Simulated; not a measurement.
# Magnetic state of KNiF3 from several starts

Does KNiF3 prefer parallel or opposed moments?

Method: PBEsol with U = 6 eV on Ni d; plane-wave spin-polarised DFT, collinear, default PAW files, self-consistent single point.

Report form: the programs' logs are mostly left out.

The database entry behind the starting cell differs from later determinations by our own check (about 0.35 % short), so it need not match the best structure at ambient conditions.

## Step 1: The starting structure

It takes space group Pm-3m (No. 221, cubic). The conventional cell has a = 4.000 Å, b = 4.000 Å, c = 4.000 Å, α = 90.00°, β = 90.00°, γ = 90.00°. Nearest to K lie 12 F at 2.83 Å. Ni has 6 F at 2.00 Å nearest. Nearest to F lie 2 Ni at 2.00 Å and 4 K at 2.83 Å. Farther neighbours and most contacts between anions are not listed.

## Step 2: Start 1: ferro +

A self-consistent run from these starting moments shows which magnetic state they lead to.

All moments start parallel, the simplest order.

input.yaml

```yaml
crystal:
  lattice:
    - [4.0, 0.0, 0.0]
    - [0.0, 4.0, 0.0]
    - [0.0, 0.0, 4.0]
  atoms:
    - { symbol: K, position: [0.0, 0.0, 0.0] }
    - { symbol: Ni, position: [0.5, 0.5, 0.5], spin: 2.0 }
    - { symbol: F, position: [0.5, 0.5, 0.0] }
    - { symbol: F, position: [0.0, 0.5, 0.5] }
    - { symbol: F, position: [0.5, 0.0, 0.5] }
magnetization:
  spin_polarized: true
kpoints:
  mp_grid: { grid: [8, 8, 8] }
hamiltonian:
  xc: pbesol
  hubbard: { sites: [{ species: Ni, l: d, u_eff: 6.0 }] }
scf:
  occupations: { method: fermi_dirac, width: 0.1 }
checkpoint:
  write: ground.run
  compress: false
  write_wavefunctions: false
  write_every: 100000
```

Run with:

```
> dft run input.yaml --threads 8 --pin off --max-ram 15360MiB --backend cpu --events-out ev --progress --plain --runs-dir out
```

Wall time 4.5 s (8 threads of Arm Neoverse V2, shared host); peak memory 0.89 GiB; 29 s of CPU time.

Site moment by atom:

```csv
atom,site moment (μB)
K1,0.00
Ni2,1.76
F3,0.05
F4,0.05
F5,0.05
```

The run ends ferromagnetic, with moments up to 1.76 μB.

## Step 3: Start 2: antiferro q=(1/2,1/2,1/2) +−

Wavevectors q are in fractions of the reciprocal vectors of the first cell as typed.

Opposed moments come next; the k mesh has the same density, so that energies compare.

To compare like with like, the orbital state of the lowest run so far is carried over.

This order needs a doubled cell of 10 atoms.

input.yaml

```yaml
crystal:
  lattice:
    - [8.0, 0.0, 0.0]
    - [4.0, 4.0, 0.0]
    - [4.0, 0.0, 4.0]
  atoms:
    - { symbol: K, position: [0.0, 0.0, 0.0] }
    - { symbol: K, position: [0.5, 0.0, 0.0] }
    - { symbol: Ni, position: [0.75, 0.5, 0.5], spin: 2.0 }
    - { symbol: Ni, position: [0.25, 0.5, 0.5], spin: -2.0 }
    - { symbol: F, position: [0.0, 0.5, 0.0] }
    - { symbol: F, position: [0.5, 0.5, 0.0] }
    - { symbol: F, position: [0.5, 0.5, 0.5] }
    - { symbol: F, position: [0.0, 0.5, 0.5] }
    - { symbol: F, position: [0.0, 0.0, 0.5] }
    - { symbol: F, position: [0.5, 0.0, 0.5] }
magnetization:
  spin_polarized: true
kpoints:
  mp_grid: { grid: [4, 8, 8] }
hamiltonian:
  xc: pbesol
  hubbard:
    occupation_matrices:
      a1_more:
        matrix:
          - [0.9973, 0.0, 0.0, 0.0, 0.0]
          - [0.0, 0.998, 0.0, 0.0, 0.0]
          - [0.0, 0.0, 0.998, 0.0, 0.0]
          - [0.0, 0.0, 0.0, 0.9973, 0.0]
          - [0.0, 0.0, 0.0, 0.0, 0.998]
      a1_less:
        matrix:
          - [0.0968, 0.0, 0.0, 0.0, 0.0]
          - [0.0, 0.998, 0.0, 0.0, 0.0]
          - [0.0, 0.0, 0.998, 0.0, 0.0]
          - [0.0, 0.0, 0.0, 0.0968, 0.0]
          - [0.0, 0.0, 0.0, 0.0, 0.998]
    sites:
      - { site: 2, l: d, u_eff: 6.0, starting_ns: [{ spin: up, occupation_matrix: a1_more }, { spin: down, occupation_matrix: a1_less }] }
      - { site: 3, l: d, u_eff: 6.0, starting_ns: [{ spin: up, occupation_matrix: a1_less }, { spin: down, occupation_matrix: a1_more }] }
scf:
  occupations: { method: fermi_dirac, width: 0.1 }
  lower_state_search: "off"
checkpoint:
  write: ground.run
  compress: false
  write_wavefunctions: false
  write_every: 100000
output:
  write_density: true
  write_potential: true
  elf: true
  volumetric_format: npy
```

Run time: 2.7 s. Hardware: 8 threads; peak memory 0.84 GiB.

Site moment by atom:

```csv
atom,site moment (μB)
K1,0.00
K2,0.00
Ni3,1.72
Ni4,-1.72
F5,0.00
F6,0.00
F7,0.00
F8,0.00
F9,0.00
F10,0.00
```

The run ends antiferromagnetic, with moments up to 1.72 μB, 14.3 meV an atom below the first run in free energy.

## Step 4: Order 3, typed as antiferro q=(0,0,1/2) +−

To compare like with like, the orbital state of the lowest run so far is carried over.

This order needs a doubled cell of 10 atoms.

This run holds the same structure in another cell (a 8.000 → 4.000 Å, b 5.657 → 4.000 Å, c 5.657 → 8.000 Å, α 60.0 → 90.0°, β 45.0 → 90.0°, γ 45.0 → 90.0°).

input.yaml

```yaml
crystal:
  lattice:
    - [4.0, 0.0, 0.0]
    - [0.0, 4.0, 0.0]
    - [0.0, 0.0, 8.0]
  atoms:
    - { symbol: K, position: [0.0, 0.0, 0.0] }
    - { symbol: K, position: [0.0, 0.0, 0.5] }
    - { symbol: Ni, position: [0.5, 0.5, 0.25], spin: 2.0 }
    - { symbol: Ni, position: [0.5, 0.5, 0.75], spin: -2.0 }
    - { symbol: F, position: [0.5, 0.5, 0.0] }
    - { symbol: F, position: [0.5, 0.5, 0.5] }
    - { symbol: F, position: [0.0, 0.5, 0.25] }
    - { symbol: F, position: [0.0, 0.5, 0.75] }
    - { symbol: F, position: [0.5, 0.0, 0.25] }
    - { symbol: F, position: [0.5, 0.0, 0.75] }
magnetization:
  spin_polarized: true
kpoints:
  mp_grid: { grid: [8, 8, 4] }
hamiltonian:
  xc: pbesol
  hubbard:
    occupation_matrices:
      a1_more:
        matrix:
          - [0.9951, 0.0, 0.0, 0.0, 0.0]
          - [0.0, 0.998, 0.0, 0.0, 0.0]
          - [0.0, 0.0, 0.998, 0.0, 0.0]
          - [0.0, 0.0, 0.0, 0.9951, 0.0]
          - [0.0, 0.0, 0.0, 0.0, 0.998]
      a1_less:
        matrix:
          - [0.11, 0.0, 0.0, 0.0, 0.0]
          - [0.0, 0.998, 0.0, 0.0, 0.0]
          - [0.0, 0.0, 0.998, 0.0, 0.0]
          - [0.0, 0.0, 0.0, 0.11, 0.0]
          - [0.0, 0.0, 0.0, 0.0, 0.998]
    sites:
      - { site: 2, l: d, u_eff: 6.0, starting_ns: [{ spin: up, occupation_matrix: a1_more }, { spin: down, occupation_matrix: a1_less }] }
      - { site: 3, l: d, u_eff: 6.0, starting_ns: [{ spin: up, occupation_matrix: a1_less }, { spin: down, occupation_matrix: a1_more }] }
scf:
  occupations: { method: fermi_dirac, width: 0.1 }
  lower_state_search: "off"
checkpoint:
  write: ground.run
  compress: false
  write_wavefunctions: false
  write_every: 100000
```

Elapsed: 5.9 s, on 8 threads; peak memory 1 GiB; 40 s of CPU time.

Site moment by atom:

```csv
atom,site moment (μB)
K1,0.00
K2,0.00
Ni3,1.74
Ni4,-1.74
F5,0.00
F6,0.00
F7,0.05
F8,-0.05
F9,0.05
F10,-0.05
```

The run ends antiferromagnetic, with moments up to 1.74 μB, 5.16 meV an atom below the first run in free energy.

## Step 5: Run 4 (antiferro q=(0,1/2,1/2) +−)

To compare like with like, the orbital state of the lowest run so far is carried over.

The cell is doubled to 10 atoms to hold this order.

This run holds the same structure in another cell (b 4.000 → 8.000 Å, c 8.000 → 5.657 Å, α 90.0 → 45.0°).

input.yaml, the sections that differ from step 4:

```yaml
crystal:
  lattice:
    - [4.0, 0.0, 0.0]
    - [0.0, 8.0, 0.0]
    - [0.0, 4.0, 4.0]
  atoms:
    - { symbol: K, position: [0.0, 0.0, 0.0] }
    - { symbol: K, position: [0.0, 0.5, 0.0] }
    - { symbol: Ni, position: [0.5, 0.0, 0.5], spin: 2.0 }
    - { symbol: Ni, position: [0.5, 0.5, 0.5], spin: -2.0 }
    - { symbol: F, position: [0.5, 0.25, 0.0] }
    - { symbol: F, position: [0.5, 0.75, 0.0] }
    - { symbol: F, position: [0.0, 0.0, 0.5] }
    - { symbol: F, position: [0.0, 0.5, 0.5] }
    - { symbol: F, position: [0.5, 0.75, 0.5] }
    - { symbol: F, position: [0.5, 0.25, 0.5] }
kpoints:
  mp_grid: { grid: [8, 4, 8] }
# magnetization, hamiltonian, scf, checkpoint: as in step 4
```

Run time: 5.4 s. Hardware: 8 threads; peak memory 1.1 GiB; 40 s of CPU time.

The run ends antiferromagnetic, with moments up to 1.73 μB, 9.89 meV an atom below the first run in free energy.

## Step 6: Order 5, typed as ferro +

An open shell under U can end in several orbital states, so this order is run again from the occupation matrices of the lowest run so far.

input.yaml

```yaml
crystal:
  lattice:
    - [4.0, 0.0, 0.0]
    - [0.0, 4.0, 0.0]
    - [0.0, 0.0, 4.0]
  atoms:
    - { symbol: K, position: [0.0, 0.0, 0.0] }
    - { symbol: Ni, position: [0.5, 0.5, 0.5], spin: 2.0 }
    - { symbol: F, position: [0.5, 0.5, 0.0] }
    - { symbol: F, position: [0.0, 0.5, 0.5] }
    - { symbol: F, position: [0.5, 0.0, 0.5] }
magnetization:
  spin_polarized: true
kpoints:
  mp_grid: { grid: [8, 8, 8] }
hamiltonian:
  xc: pbesol
  hubbard:
    occupation_matrices:
      a1_more:
        matrix:
          - [0.9951, 0.0, 0.0, 0.0, 0.0]
          - [0.0, 0.998, 0.0, 0.0, 0.0]
          - [0.0, 0.0, 0.998, 0.0, 0.0]
          - [0.0, 0.0, 0.0, 0.9951, 0.0]
          - [0.0, 0.0, 0.0, 0.0, 0.998]
      a1_less:
        matrix:
          - [0.11, 0.0, 0.0, 0.0, 0.0]
          - [0.0, 0.998, 0.0, 0.0, 0.0]
          - [0.0, 0.0, 0.998, 0.0, 0.0]
          - [0.0, 0.0, 0.0, 0.11, 0.0]
          - [0.0, 0.0, 0.0, 0.0, 0.998]
    sites:
      - { site: 1, l: d, u_eff: 6.0, starting_ns: [{ spin: up, occupation_matrix: a1_more }, { spin: down, occupation_matrix: a1_less }] }
scf:
  occupations: { method: fermi_dirac, width: 0.1 }
  lower_state_search: "off"
checkpoint:
  write: ground.run
  compress: false
  write_wavefunctions: false
  write_every: 100000
```

Elapsed: 2.7 s, on 8 threads; peak memory 0.47 GiB.

The run ends ferromagnetic, with moments up to 1.76 μB.

It ends on the same state as the earlier run of this order.

## Step 7: The states side by side

Lowest of the starts tried; no proof of the ground state. Ranking, by row:

```csv
typed order,final state,order kept,energy over the lowest (meV an atom),energy (meV a magnetic atom),largest moment (μB),net moment (μB a cell),atoms
"antiferro q=(1/2,1/2,1/2) +-",antiferromagnetic,yes,0,0,1.722,0,10
"antiferro q=(0,1/2,1/2) +-",antiferromagnetic,yes,4.42,22.1,1.733,0,10
"antiferro q=(0,0,1/2) +-",antiferromagnetic,yes,9.152,45.76,1.745,0,10
ferro +,ferromagnetic,yes,14.31,71.55,1.758,2,5
```

## Step 8: Against a Heisenberg model

Couplings from a run on the lowest state (constrained moments), the nearest shells, then any above a tenth of the largest J:

```csv
pair,distance (Å),mean J (meV),range within the shell (meV)
Ni–Ni,4.00,-5.77,0
Ni–Ni,5.66,-0.0964,0
Ni–Ni,6.93,-0.00271,0
Ni–Ni,8.00,0.0643,0
Ni–Ni,8.94,9.8e-4,0
Ni–Ni,9.80,1.0e-5,0
```

With E = −Σ J e·e over ordered pairs, summed pair by pair out to 11.31 Å, the orders cost (meV a magnetic atom):

```csv
typed order,self-consistent,from the couplings
"antiferro q=(1/2,1/2,1/2) +-",0.0,0.0
"antiferro q=(0,1/2,1/2) +-",22.1,21.6
"antiferro q=(0,0,1/2) +-",45.8,44.6
ferro +,71.5,69.2
```

## Step 9: Results

```
lowest state found                : antiferromagnetic (typed antiferro q=(1/2,1/2,1/2) +−)
largest site moment in that state : 1.72 μB
net moment a cell in that state   : 0 μB
next state                        : antiferromagnetic, 22.1 meV a magnetic atom higher
```

In words: Of the runs that finished, the antiferromagnetic state from the start «antiferro q=(1/2,1/2,1/2) +−» lies lowest, with moments up to 1.72 μB, 22 meV a magnetic atom below the next, another antiferromagnetic state. The moments on Ni change by no more than 3 % between the orders, so they keep their size. The couplings rank the orders as the self-consistent runs do; the largest miss is 2.32 meV, on an order at 71.5 meV.

Caveats: Only 4 distinct end states were reached, which is no proof of the ground state: further patterns and wavevectors are not in the ranking. The cell is a database entry; whether it is the phase that this substance takes at low temperature was not checked, so the results belong to this structure alone. The program's own search for lower states was off in the run that this rests on.

[Logs and program files are shortened in this print: banners, set-up blocks, solver, clock and traceback lines can be left out without a mark of their own.]

[Logs are printed without paths, hosts, clocks, repeated set-up lines and the standing remarks that a program may print on its own settings, such as how far it seeks lower states.]

[Hosts, paths, dates, database ids (printed as entryN), source tags and the programs' standing remarks are cut or masked in the printed files.]

[Where a cell is said to come from a database of computed structures, the database is the Materials Project.]
